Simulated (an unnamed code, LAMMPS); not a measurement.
# Squeezing and shearing a frame of amorphous poly(ether ketone) (as short chains C41O6H30) from 400 K (154 atoms)

How stiff is a frame of amorphous poly(ether ketone) (as short chains C41O6H30) from 400 K (154 atoms), and how do its levels respond to strain?

Calculated with the unnamed code; Kohn-Sham DFT, PBE+D4, PAW (set soft_2), plane waves.

**1. Starting point**

The cell holds 154 atoms: 82 C, 12 O and 60 H. Its edges and angles: a = 12.148 Å, b = 12.148 Å, c = 12.148 Å, α = 90.0°, β = 90.0°, γ = 90.0°. 2 poly(ether ketone) chains of 3 units with methyl end groups placed at random, at 1.15 g/cm³; overlaps pushed apart, then 20 ps at 800 K with MMFF94 bonds, angles, torsions, charges and radii (Halgren, J. Comput. Chem. 17, 490 (1996)) in harmonic and 12-6 forms. Snapshot after 30 ps at 400 K and fixed volume.

Limits known from the start: The network of contacts between molecules at the start is that of the classical potential that made the cell, and needn't be the one that DFT or experiment would give. The Brillouin zone is sampled at Γ only.

**2. Single point at the start**

A single point comes first, to see the forces before anything moves.

File input.yaml:

```yaml
crystal:
  lattice:
    - [12.14846, 0.0, 0.0]
    - [0.0, 12.14846, 0.0]
    - [0.0, 0.0, 12.14846]
  atoms:
    - { symbol: C, position: [0.22127, 0.31486, 0.13059] }
    - { symbol: C, position: [0.28208, 0.27453, 0.23541] }
    - { symbol: C, position: [0.38708, 0.24236, 0.21275] }
    - { symbol: C, position: [0.45385, 0.19714, 0.29926] }
    - { symbol: C, position: [0.4039, 0.18716, 0.40566] }
    - { symbol: C, position: [0.30597, 0.24217, 0.42626] }
    - { symbol: C, position: [0.24364, 0.28858, 0.34584] }
    - { symbol: C, position: [0.4761, 0.14026, 0.49044] }
    - { symbol: O, position: [0.50086, 0.04396, 0.46781] }
    - { symbol: C, position: [0.51399, 0.19522, 0.59332] }
    - { symbol: C, position: [0.5012, 0.30679, 0.61397] }
    - { symbol: C, position: [0.54356, 0.35237, 0.70659] }
    - { symbol: C, position: [0.60897, 0.28978, 0.78284] }
    - { symbol: C, position: [0.64362, 0.18563, 0.7493] }
    - { symbol: C, position: [0.58427, 0.13316, 0.66205] }
    - { symbol: O, position: [0.65981, 0.33243, 0.8845] }
    - { symbol: C, position: [0.62787, 0.43359, 0.9257] }
    - { symbol: C, position: [0.71689, 0.49421, 0.95784] }
    - { symbol: C, position: [0.69828, 0.59602, 0.00789] }
    - { symbol: C, position: [0.5995, 0.64129, 0.03618] }
    - { symbol: C, position: [0.51038, 0.57519, 0.00784] }
    - { symbol: C, position: [0.52409, 0.47275, 0.96003] }
    - { symbol: C, position: [0.57959, 0.75086, 0.08271] }
    - { symbol: O, position: [0.49405, 0.76871, 0.13131] }
    - { symbol: C, position: [0.66293, 0.84219, 0.07355] }
    - { symbol: C, position: [0.67219, 0.91495, 0.15684] }
    - { symbol: C, position: [0.73284, 0.01047, 0.14398] }
    - { symbol: C, position: [0.78888, 0.0245, 0.04896] }
    - { symbol: C, position: [0.77351, 0.96286, 0.95777] }
    - { symbol: C, position: [0.71589, 0.86301, 0.97217] }
    - { symbol: O, position: [0.8472, 0.12458, 0.03987] }
    - { symbol: C, position: [0.94573, 0.12873, 0.9791] }
    [... 116 atom lines left out ...]
    - { symbol: H, position: [0.29202, 0.83999, 0.14568] }
    - { symbol: H, position: [0.03485, 0.67181, 0.30002] }
    - { symbol: H, position: [0.00899, 0.55888, 0.1293] }
    - { symbol: H, position: [0.25466, 0.96403, 0.30074] }
    - { symbol: H, position: [0.33239, 0.83009, 0.33458] }
    - { symbol: H, position: [0.25015, 0.90404, 0.4293] }
kpoints:
  mp_grid: { grid: [1, 1, 1] }
hamiltonian:
  xc: pbe
  dispersion: d4
scf:
  occupations: { method: fermi_dirac, width: 0.025 }
output:
  forces: true
```

Started as:

```console
$ dft run input.yaml --threads 4 --pin off --max-ram 8192MiB --backend cpu --events-out ev --progress --plain --runs-dir out
```

Numbers of over 12 decimals in the logs are rounded to 6 here.

Output:

```text
Engine: dft, aarch64-unknown-linux-gnu
Pseudopotentials: kind: paw
Pseudopotential: C, paw, valence charge 4, recommended cutoff 420 eV (normal), C.paw
Pseudopotential: O, paw, valence charge 6, recommended cutoff 420 eV (normal), O.paw
Pseudopotential: H, paw, valence charge 1, recommended cutoff 420 eV (normal), H.paw
[... 5 lines on functional and potentials left out ...]
Crystal: 154 atoms, lattice volume = 1792.931 Å³
Basis set: ecut = 420 eV, 35033 PW (Γ), exchange–correlation on 180×180×180 points (8 copies of the dense FFT grid, shifted against one another)
Bands: 384, of which v1, the nominal top of the filled ones, is band 230 counted from 1 (229 counted from 0)
Symmetry: 1 space group operations
Space group: P1 (ITA 1), of the structure as read, at distance tolerance 1.2e-4 Å
k-points: 1
[... 7 lines on functional and potentials left out ...]
Initial density: superposition of atomic densities (neutral atoms: chi_scale 0, normalization atom), corrected by the library's trained network
Initial wavefunctions: pseudopotential atomic-orbital guess
Functional: x = pbe(κ = 0.804, μ = 0.219515), c = pbe(β = 0.066725)
SCF iter   1: F=—  HF=-28329.264464 eV  |F-HF|=—  |Δ(HF+E_count)|=         —  Δρ=5.19e-3  dr2=6.05e-1  ethr=1.77e-3  ⟨swp⟩=6.0  Hψ=1762  notcnv=0  defer=58
preconditioner: auto → Resta (q_TF=auto, 2.175 Å⁻¹)  ε∞=2.6  [insulator: Δε(μ)=2.610 eV  Ē_g=15.067 eV  σ=0.025 eV  W_gap=1.00  n_scr=304 (ndim 8)  ℏωp=18.8 eV  f_vac=0.254  D(μ)=0.00/eV (n_scr^D=0)  ε∞_Penn≈2.6]
SCF iter   2: F=—  HF=-28329.161364 eV  |F-HF|=—  |Δ(HF+E_count)|=   1.03e-1  Δρ=2.46e-3  dr2=8.62e-2  ethr=1.31e-4  ⟨swp⟩=2.0  Hψ=669  notcnv=0  defer=148
SCF iter   3: F=—  HF=-28329.164799 eV  |F-HF|=—  |Δ(HF+E_count)|=   3.43e-3  Δρ=1.19e-3  dr2=2.67e-2  ethr=1.87e-5  ⟨swp⟩=2.0  Hψ=467  notcnv=0  defer=30
automatic band count: iteration 3 solves 266 bands in place of 384: the levels show a gap, and the empty bands left out lie too high to hold charge; the band table lists the bands solved (type scf.n_extra_bands for more)
SCF iter   4: F=—  HF=-28329.166393 eV  |F-HF|=—  |Δ(HF+E_count)|=   1.59e-3  Δρ=6.39e-4  dr2=7.47e-3  ethr=5.81e-6  ⟨swp⟩=3.0  Hψ=468  notcnv=0  defer=30
SCF iter   5: F=—  HF=-28329.165732 eV  |F-HF|=—  |Δ(HF+E_count)|=   6.61e-4  Δρ=2.03e-4  dr2=9.05e-4  ethr=1.62e-6  ⟨swp⟩=3.0  Hψ=465  notcnv=0  defer=30
SCF iter   6: F=—  HF=-28329.165737 eV  |F-HF|=—  |Δ(HF+E_count)|=   5.27e-6  Δρ=9.34e-5  dr2=1.64e-4  ethr=1.97e-7  ⟨swp⟩=2.0  Hψ=463  notcnv=0  defer=30
SCF iter   7: F=—  HF=-28329.165779 eV  |F-HF|=—  |Δ(HF+E_count)|=   4.23e-5  Δρ=3.02e-5  dr2=1.85e-5  ethr=3.57e-8  ⟨swp⟩=2.0  Hψ=464  notcnv=0  defer=30
SCF iter   8: F=—  HF=-28329.168613 eV  |F-HF|=—  |Δ(HF+E_count)|=   2.83e-3  Δρ=1.27e-5  dr2=2.95e-6  ethr=4.02e-9  ⟨swp⟩=2.0  Hψ=494  notcnv=0  defer=30
SCF iter   9: F=—  HF=-28329.168614 eV  |F-HF|=—  |Δ(HF+E_count)|=   4.69e-7  Δρ=6.64e-6  dr2=7.77e-7  ethr=6.41e-10  ⟨swp⟩=2.0  Hψ=464  notcnv=0  defer=30
SCF iter  10: F=—  HF=-28329.168614 eV  |F-HF|=—  |Δ(HF+E_count)|=   7.52e-9  Δρ=2.57e-6  dr2=1.18e-7  ethr=1.69e-10  ⟨swp⟩=2.0  Hψ=460  notcnv=0  defer=30
SCF iter  11: F=-28329.168614 eV  HF=-28329.168614 eV  |F-HF|=1.21e-9  |Δ(HF+E_count)|=   1.16e-8  Δρ=8.61e-7  dr2=1.54e-8  ethr=2.17e-11  ⟨swp⟩=4.0  Hψ=905  notcnv=0
SCF 1 converged in 11 iterations: F = -28329.168614 eV  dr2 = 1.54e-8
  greatest PAW one-centre occupation: 0.879 electrons in one spin orbital (limit 2), on the O atom at site 23 (counted from 0), in its partial waves of l = 0
SCF converged after 11 iterations
Free energy (F): -28329.168614 eV
Harris-Foulkes:  -28329.168614 eV  (|F-HF|=1.21e-9)
Internal energy: -28329.168614 eV  (E = F + TS)
E sigma→0 (E₀):  -28329.168614 eV
Fermi energy:    1.381710 eV
--- Per-component energies (eV) ---
  E_band       = -3374.628975
  E_kinetic    = 10336.935103
  E_local      = -33208.685033  (includes V_loc(G=0)·N_el)
  E_nonlocal   = 2931.514007
  E_hartree    = 12125.131605
  E_xc         = -5331.893543
  E_vxc        = -6656.155131  (∫ρ·V_xc dr)
  E_paw        = -10077.228024  (= ΣΔE_a)
  E_vpaw       = -1028.448495  (= ΣTr[D̂ρ^β])
  E_aug_tail   = -0.052174  (compensation charges beyond the density's cutoff)
  E_ewald      = -5094.570019
  E_disp       = -10.320535  (pairwise vdW)
  E_smearing   = -0.000000  (= −TS)
  E_closure    = -0.000000  (closes the sum)
  Σ components = -28329.168614   (vs F -28329.168614, Δ=0.00e0)
--- Forces (eV/Å), atoms counted from 1 ---
  atom   1  C      1.24303622    -2.30503320     1.17966182
  atom   2  C     -1.38529970     2.36087060    -0.49524474
  atom   3  C      1.06902927    -1.59957624     3.37501277
  atom   4  C     -1.99398111     0.13078188    -0.91642110
  atom   5  C      1.96920032     1.96326219    -1.55164316
  atom   6  C      0.09836441    -0.22821077     1.54603449
  atom   7  C      1.46996646    -1.34555351    -2.84670158
  atom   8  C     -0.85135969    -1.37909902     0.04494092
  atom   9  O      0.88451583    -0.31700590     0.66043207
  atom  10  C      0.75640672    -1.29992041    -0.51811209
  atom  11  C     -1.46980629     0.28433927    -0.78648910
  atom  12  C      1.27200811     0.90586437     2.96552485
  atom  13  C      0.93400969     0.83182878     0.12921791
  atom  14  C     -1.47276573    -1.21352661    -0.43466586
[...]
atom 153  H     -0.48238978     0.56976496    -0.45066861
  atom 154  H      0.47121447     0.34246887     0.61479749
  max |Σ_I F_I| component: 1.16e-4 eV/Å
```

Run time: 17 s. Hardware: 4 threads of Arm Neoverse V2, shared host; peak memory 2.2 GiB.

The column dr2 measures how far the density is from self-consistency, as an energy; F and HF (Harris–Foulkes) agree once it is small.

The r.m.s. force at the start is 1.0 eV/Å.

**3. Cell and atoms relaxed**

Cell and atoms are freed together, to release stress as well as forces.

File input.yaml:

```yaml
crystal:
  lattice:
    - [12.14846, 0.0, 0.0]
    - [0.0, 12.14846, 0.0]
    - [0.0, 0.0, 12.14846]
  atoms:
    [... the 154 atom lines of step 2 ...]
kpoints:
  mp_grid: { grid: [1, 1, 1] }
hamiltonian:
  xc: pbe
  dispersion: d4
scf:
  occupations: { method: fermi_dirac, width: 0.025 }
output:
  forces: true
relax:
  f_tol: 0.05
  max_steps: 150
  cell: {}
```

Output:

```text
[...]
Crystal: 154 atoms, lattice volume = 1792.931 Å³
Basis set: ecut = 420 eV, 35033 PW (Γ), exchange–correlation on 180×180×180 points (8 copies of the dense FFT grid, shifted against one another)
Bands: 384, of which v1, the nominal top of the filled ones, is band 230 counted from 1 (229 counted from 0)
Symmetry: 1 space group operations
[...]
k-points: 1
[...]
SCF iter   1: F=—  HF=-28329.264465 eV  |F-HF|=—  |Δ(HF+E_count)|=         —  Δρ=5.19e-3  dr2=6.05e-1  ethr=1.77e-3  ⟨swp⟩=6.0  Hψ=1762  notcnv=0  defer=58
[...]
SCF iter  11: F=-28329.168614 eV  HF=-28329.168614 eV  |F-HF|=1.13e-9  |Δ(HF+E_count)|=   1.20e-8  Δρ=8.66e-7  dr2=1.57e-8  ethr=2.17e-11  ⟨swp⟩=4.0  Hψ=952  notcnv=0
SCF 1 converged in 11 iterations: F = -28329.168614 eV  dr2 = 1.57e-8
[...]
relax step   1: F+E_penalty+E_count = -28329.16861391 eV  Δ(F+E_penalty+E_count) = +0.000e0 eV  max|allowed force component| = 3.566e0 eV/Å  Δτ_max = 0.0000 Å  P = +0.484 GPa  Ω = 1792.931 Å³  (11 SCF iters, dr2 threshold 1.00e-7 eV, accepted)
[... from here on, the SCF cycles and remarks between the steps are left out ...]
relax step   2: F+E_penalty+E_count = -28334.90019617 eV  Δ(F+E_penalty+E_count) = -5.732e0 eV  max|allowed force component| = 2.394e0 eV/Å  Δτ_max = 0.1904 Å  P = -1.153 GPa  Ω = 1801.642 Å³  energy of the carried Pulay correction = -2.100e-2 eV  (8 SCF iters, dr2 threshold 1.54e-5 eV, accepted)
relax step   3: F+E_penalty+E_count = -28336.36310755 eV  Δ(F+E_penalty+E_count) = -1.463e0 eV  max|allowed force component| = 1.226e0 eV/Å  Δτ_max = 0.1946 Å  P = -0.969 GPa  Ω = 1774.892 Å³  energy of the carried Pulay correction = +4.382e-2 eV  (8 SCF iters, dr2 threshold 1.54e-5 eV, accepted)
relax step   4: F+E_penalty+E_count = -28336.75557023 eV  Δ(F+E_penalty+E_count) = -3.925e-1 eV  max|allowed force component| = 4.007e-1 eV/Å  Δτ_max = 0.2000 Å  P = -0.331 GPa  Ω = 1761.675 Å³  energy of the carried Pulay correction = +7.621e-2 eV  (8 SCF iters, dr2 threshold 1.54e-5 eV, accepted)
relax step   5: F+E_penalty+E_count = -28336.98982323 eV  Δ(F+E_penalty+E_count) = -2.343e-1 eV  max|allowed force component| = 3.145e-1 eV/Å  Δτ_max = 0.1950 Å  P = -0.137 GPa  Ω = 1738.152 Å³  energy of the carried Pulay correction = +1.345e-1 eV  (8 SCF iters, dr2 threshold 1.00e-5 eV, accepted)
relax step   6: F+E_penalty+E_count = -28337.13313773 eV  Δ(F+E_penalty+E_count) = -1.433e-1 eV  max|allowed force component| = 1.982e-1 eV/Å  Δτ_max = 0.1950 Å  P = -0.035 GPa  Ω = 1719.872 Å³  energy of the carried Pulay correction = +1.803e-1 eV  (9 SCF iters, dr2 threshold 6.18e-6 eV, accepted)
relax step   7: F+E_penalty+E_count = -28337.21935430 eV  Δ(F+E_penalty+E_count) = -8.622e-2 eV  max|allowed force component| = 2.428e-1 eV/Å  Δτ_max = 0.1947 Å  P = -0.033 GPa  Ω = 1709.593 Å³  energy of the carried Pulay correction = +2.062e-1 eV  (9 SCF iters, dr2 threshold 2.46e-6 eV, accepted)
relax step   8: F+E_penalty+E_count = -28337.26314532 eV  Δ(F+E_penalty+E_count) = -4.379e-2 eV  max|allowed force component| = 1.653e-1 eV/Å  Δτ_max = 0.1946 Å  P = -0.019 GPa  Ω = 1709.699 Å³  energy of the carried Pulay correction = +2.060e-1 eV  (8 SCF iters, dr2 threshold 3.68e-6 eV, accepted)
relax step   9: F+E_penalty+E_count = -28337.29786549 eV  Δ(F+E_penalty+E_count) = -3.472e-2 eV  max|allowed force component| = 1.449e-1 eV/Å  Δτ_max = 0.1954 Å  P = -0.122 GPa  Ω = 1709.818 Å³  energy of the carried Pulay correction = +2.057e-1 eV  (9 SCF iters, dr2 threshold 1.71e-6 eV, accepted)
relax step  10: F+E_penalty+E_count = -28337.31737113 eV  Δ(F+E_penalty+E_count) = -1.951e-2 eV  max|allowed force component| = 6.628e-1 eV/Å  Δτ_max = 0.1948 Å  P = +0.183 GPa  Ω = 1712.590 Å³  energy of the carried Pulay correction = +1.986e-1 eV  (9 SCF iters, dr2 threshold 1.31e-6 eV, accepted)
relax step  11: F+E_penalty+E_count = -28337.34661294 eV  Δ(F+E_penalty+E_count) = -2.924e-2 eV  max|allowed force component| = 1.363e0 eV/Å  Δτ_max = 0.1946 Å  P = -0.361 GPa  Ω = 1710.158 Å³  energy of the carried Pulay correction = +2.048e-1 eV  (8 SCF iters, dr2 threshold 1.54e-5 eV, accepted)
relax step  12: F+E_penalty+E_count = -28337.38156260 eV  Δ(F+E_penalty+E_count) = -3.495e-2 eV  max|allowed force component| = 4.582e-1 eV/Å  Δτ_max = 0.0814 Å  P = -0.085 GPa  Ω = 1710.659 Å³  energy of the carried Pulay correction = +2.035e-1 eV  (7 SCF iters, dr2 threshold 1.54e-5 eV, accepted)
relax step  13: F+E_penalty+E_count = -28337.42849159 eV  Δ(F+E_penalty+E_count) = -4.693e-2 eV  max|allowed force component| = 5.311e-1 eV/Å  Δτ_max = 0.1949 Å  P = -0.114 GPa  Ω = 1708.868 Å³  energy of the carried Pulay correction = +2.081e-1 eV  (8 SCF iters, dr2 threshold 1.31e-5 eV, accepted)
relax step  14: F+E_penalty+E_count = -28337.48762449 eV  Δ(F+E_penalty+E_count) = -5.913e-2 eV  max|allowed force component| = 3.682e-1 eV/Å  Δτ_max = 0.1898 Å  P = -0.250 GPa  Ω = 1705.730 Å³  energy of the carried Pulay correction = +2.160e-1 eV  (8 SCF iters, dr2 threshold 1.54e-5 eV, accepted)
[...]
relax step  27: F+E_penalty+E_count = -28337.83126240 eV  Δ(F+E_penalty+E_count) = -1.154e-3 eV  max|allowed force component| = 3.698e-2 eV/Å  Δτ_max = 0.0879 Å  P = -0.005 GPa  Ω = 1681.319 Å³  energy of the carried Pulay correction = +2.784e-1 eV  (8 SCF iters, dr2 threshold 3.30e-7 eV, accepted)
relax step  28: F+E_penalty+E_count = -28337.83206515 eV  Δ(F+E_penalty+E_count) = -8.027e-4 eV  max|allowed force component| = 3.824e-2 eV/Å  Δτ_max = 0.0813 Å  P = +0.001 GPa  Ω = 1681.746 Å³  energy of the carried Pulay correction = +2.773e-1 eV  (11 SCF iters, accepted)
relax step  29: F+E_penalty+E_count = -28337.83054753 eV  Δ(F+E_penalty+E_count) = +1.518e-3 eV  max|allowed force component| = 6.684e-2 eV/Å  Δτ_max = 0.1779 Å  P = +0.006 GPa  Ω = 1683.163 Å³  energy of the carried Pulay correction = +2.737e-1 eV  (12 SCF iters, accepted)
relax step  30: F+E_penalty+E_count = -28337.82966631 eV  Δ(F+E_penalty+E_count) = +8.812e-4 eV  max|allowed force component| = 5.051e-2 eV/Å  Δτ_max = 0.1007 Å  P = -0.000 GPa  Ω = 1684.095 Å³  energy of the carried Pulay correction = +2.713e-1 eV  (9 SCF iters, dr2 threshold 2.79e-7 eV, accepted)
relax step  31: F+E_penalty+E_count = -28337.83041676 eV  Δ(F+E_penalty+E_count) = -7.504e-4 eV  max|allowed force component| = 3.406e-2 eV/Å  Δτ_max = 0.0328 Å  P = +0.006 GPa  Ω = 1684.405 Å³  energy of the carried Pulay correction = +2.705e-1 eV  (8 SCF iters, dr2 threshold 1.59e-7 eV, accepted)
relax step  32: F+E_penalty+E_count = -28337.68320566 eV  Δ(F+E_penalty+E_count) = +1.472e-1 eV  max|allowed force component| = 3.294e-2 eV/Å  Δτ_max = 0.0000 Å  P = -0.130 GPa  Ω = 1684.405 Å³  stress off target by 2.56e-1 GPa  SCF on the basis re-selected at this cell (its energy is not comparable with the rows above)  (7 SCF iters)
relax step  33: F+E_penalty+E_count = -28337.77342958 eV  Δ(F+E_penalty+E_count) = -9.022e-2 eV  max|allowed force component| = 7.566e-2 eV/Å  Δτ_max = 0.1911 Å  P = -0.008 GPa  Ω = 1658.483 Å³  energy of the carried Pulay correction = +6.584e-2 eV  (10 SCF iters, dr2 threshold 1.64e-7 eV, accepted)
relax step  34: F+E_penalty+E_count = -28337.79224881 eV  Δ(F+E_penalty+E_count) = -1.882e-2 eV  max|allowed force component| = 7.083e-2 eV/Å  Δτ_max = 0.0874 Å  P = +0.113 GPa  Ω = 1653.568 Å³  energy of the carried Pulay correction = +7.835e-2 eV  (9 SCF iters, dr2 threshold 3.58e-7 eV, accepted)
relax step  35: F+E_penalty+E_count = -28337.77858951 eV  Δ(F+E_penalty+E_count) = +1.366e-2 eV  max|allowed force component| = 5.992e-2 eV/Å  Δτ_max = 0.1580 Å  P = -0.016 GPa  Ω = 1660.486 Å³  energy of the carried Pulay correction = +6.137e-2 eV  (9 SCF iters, dr2 threshold 3.14e-7 eV, accepted)
relax step  36: F+E_penalty+E_count = -28337.78486853 eV  Δ(F+E_penalty+E_count) = -6.279e-3 eV  max|allowed force component| = 2.552e-2 eV/Å  Δτ_max = 0.0881 Å  P = -0.005 GPa  Ω = 1658.940 Å³  energy of the carried Pulay correction = +6.517e-2 eV  (8 SCF iters, dr2 threshold 2.24e-7 eV, accepted)
relax step  37: F+E_penalty+E_count = -28337.73211031 eV  Δ(F+E_penalty+E_count) = +5.276e-2 eV  max|allowed force component| = 2.603e-2 eV/Å  Δτ_max = 0.0000 Å  P = -0.032 GPa  Ω = 1658.940 Å³  stress off target by 1.08e-1 GPa  SCF on the basis re-selected at this cell (its energy is not comparable with the rows above)  (7 SCF iters)
relax step  38: F+E_penalty+E_count = -28337.75977880 eV  Δ(F+E_penalty+E_count) = -2.767e-2 eV  max|allowed force component| = 3.922e-2 eV/Å  Δτ_max = 0.1220 Å  P = +0.004 GPa  Ω = 1650.914 Å³  energy of the carried Pulay correction = +2.030e-2 eV  (10 SCF iters, dr2 threshold 2.91e-8 eV, accepted)
relax step  39: F+E_penalty+E_count = -28337.73997163 eV  Δ(F+E_penalty+E_count) = +1.981e-2 eV  max|allowed force component| = 3.954e-2 eV/Å  Δτ_max = 0.0000 Å  P = -0.001 GPa  Ω = 1650.914 Å³  stress off target by 2.71e-2 GPa  SCF on the basis re-selected at this cell (its energy is not comparable with the rows above)  (5 SCF iters)
[...]
SCF converged after 5 iterations
Free energy (F): -28337.739972 eV
[...]
Internal energy: -28337.739972 eV  (E = F + TS)
E sigma→0 (E₀):  -28337.739972 eV
Fermi energy:    1.774783 eV
[...]
--- Forces (eV/Å), atoms counted from 1 ---
  atom   1  C      0.01021279     0.00042300     0.00509488
  atom   2  C     -0.00138454     0.00129210    -0.00814379
  atom   3  C      0.00183406     0.00310821    -0.00662235
  atom   4  C      0.00139459    -0.00368433    -0.00491965
  atom   5  C     -0.00071981    -0.00445328     0.01354793
  atom   6  C      0.00288688     0.00721867     0.00044839
  atom   7  C     -0.00266011     0.00280853     0.00898458
  atom   8  C     -0.00643659     0.00714063    -0.00191550
  atom   9  O      0.00726564    -0.00100803    -0.00165950
  atom  10  C     -0.00183641     0.00955581     0.00218232
  atom  11  C      0.00164299    -0.01006071    -0.00140604
  atom  12  C     -0.00069403     0.00454431    -0.00207853
  atom  13  C      0.00045339    -0.00613735     0.00671338
  atom  14  C     -0.00086788     0.00741888     0.00455335
[...]
atom 153  H     -0.00324680     0.00271671    -0.00105848
  atom 154  H     -0.00189921    -0.00139085    -0.00540537
  max |Σ_I F_I| component: 1.31e-5 eV/Å
--- Stress (GPa, compression-positive) ---
        0.004668       0.010839      -0.005640
        0.010839       0.000010       0.019160
       -0.005638       0.019159      -0.007106
  P = ⅓ Tr σ = -0.0008 GPa (-0.008 kbar)
--- Relaxed structure (36 steps of the walk, 36 accepted, 3 SCFs on fresh bases) ---
  F+E_penalty+E_count = -28337.73997163 eV   max|allowed force component| = 3.954e-2 eV/Å   (the final SCF, on the basis selected at the relaxed cell)
  cell:  # Å, volume = 1650.9138 Å³
    - [12.003426, 0.199253, 0.043920]
    - [0.199253, 12.496234, 0.075965]
    - [0.043920, 0.075965, 11.009795]
  atoms:
    - { symbol: C, position: [0.199243, 0.398691, 0.142789] }
    - { symbol: C, position: [0.274214, 0.339070, 0.230644] }
    - { symbol: C, position: [0.372009, 0.286177, 0.189288] }
    - { symbol: C, position: [0.445281, 0.235549, 0.269965] }
[...]
- { symbol: H, position: [0.212287, 0.952784, 0.443436] }
```

Elapsed: 12 min, on 4 threads; peak memory 2.3 GiB; 48 min of CPU time.

The relaxation converged after 36 steps, with a largest force component of 0.040 eV/Å.

[end of part 1 of 3]

[Logs are printed without paths, hosts, clocks, repeated set-up lines and the standing remarks that a program may print on its own settings, such as how far it seeks lower states.]

[Hosts, paths, dates, database ids (printed as entryN), source tags and the programs' standing remarks are cut or masked in the printed files.]

[The MMFF94 radii named for the starting cell were scaled by 0.96; in molecules described by MMFF94, hydrogen bound to N, O or S took a small fixed 12-6 site in their place.]
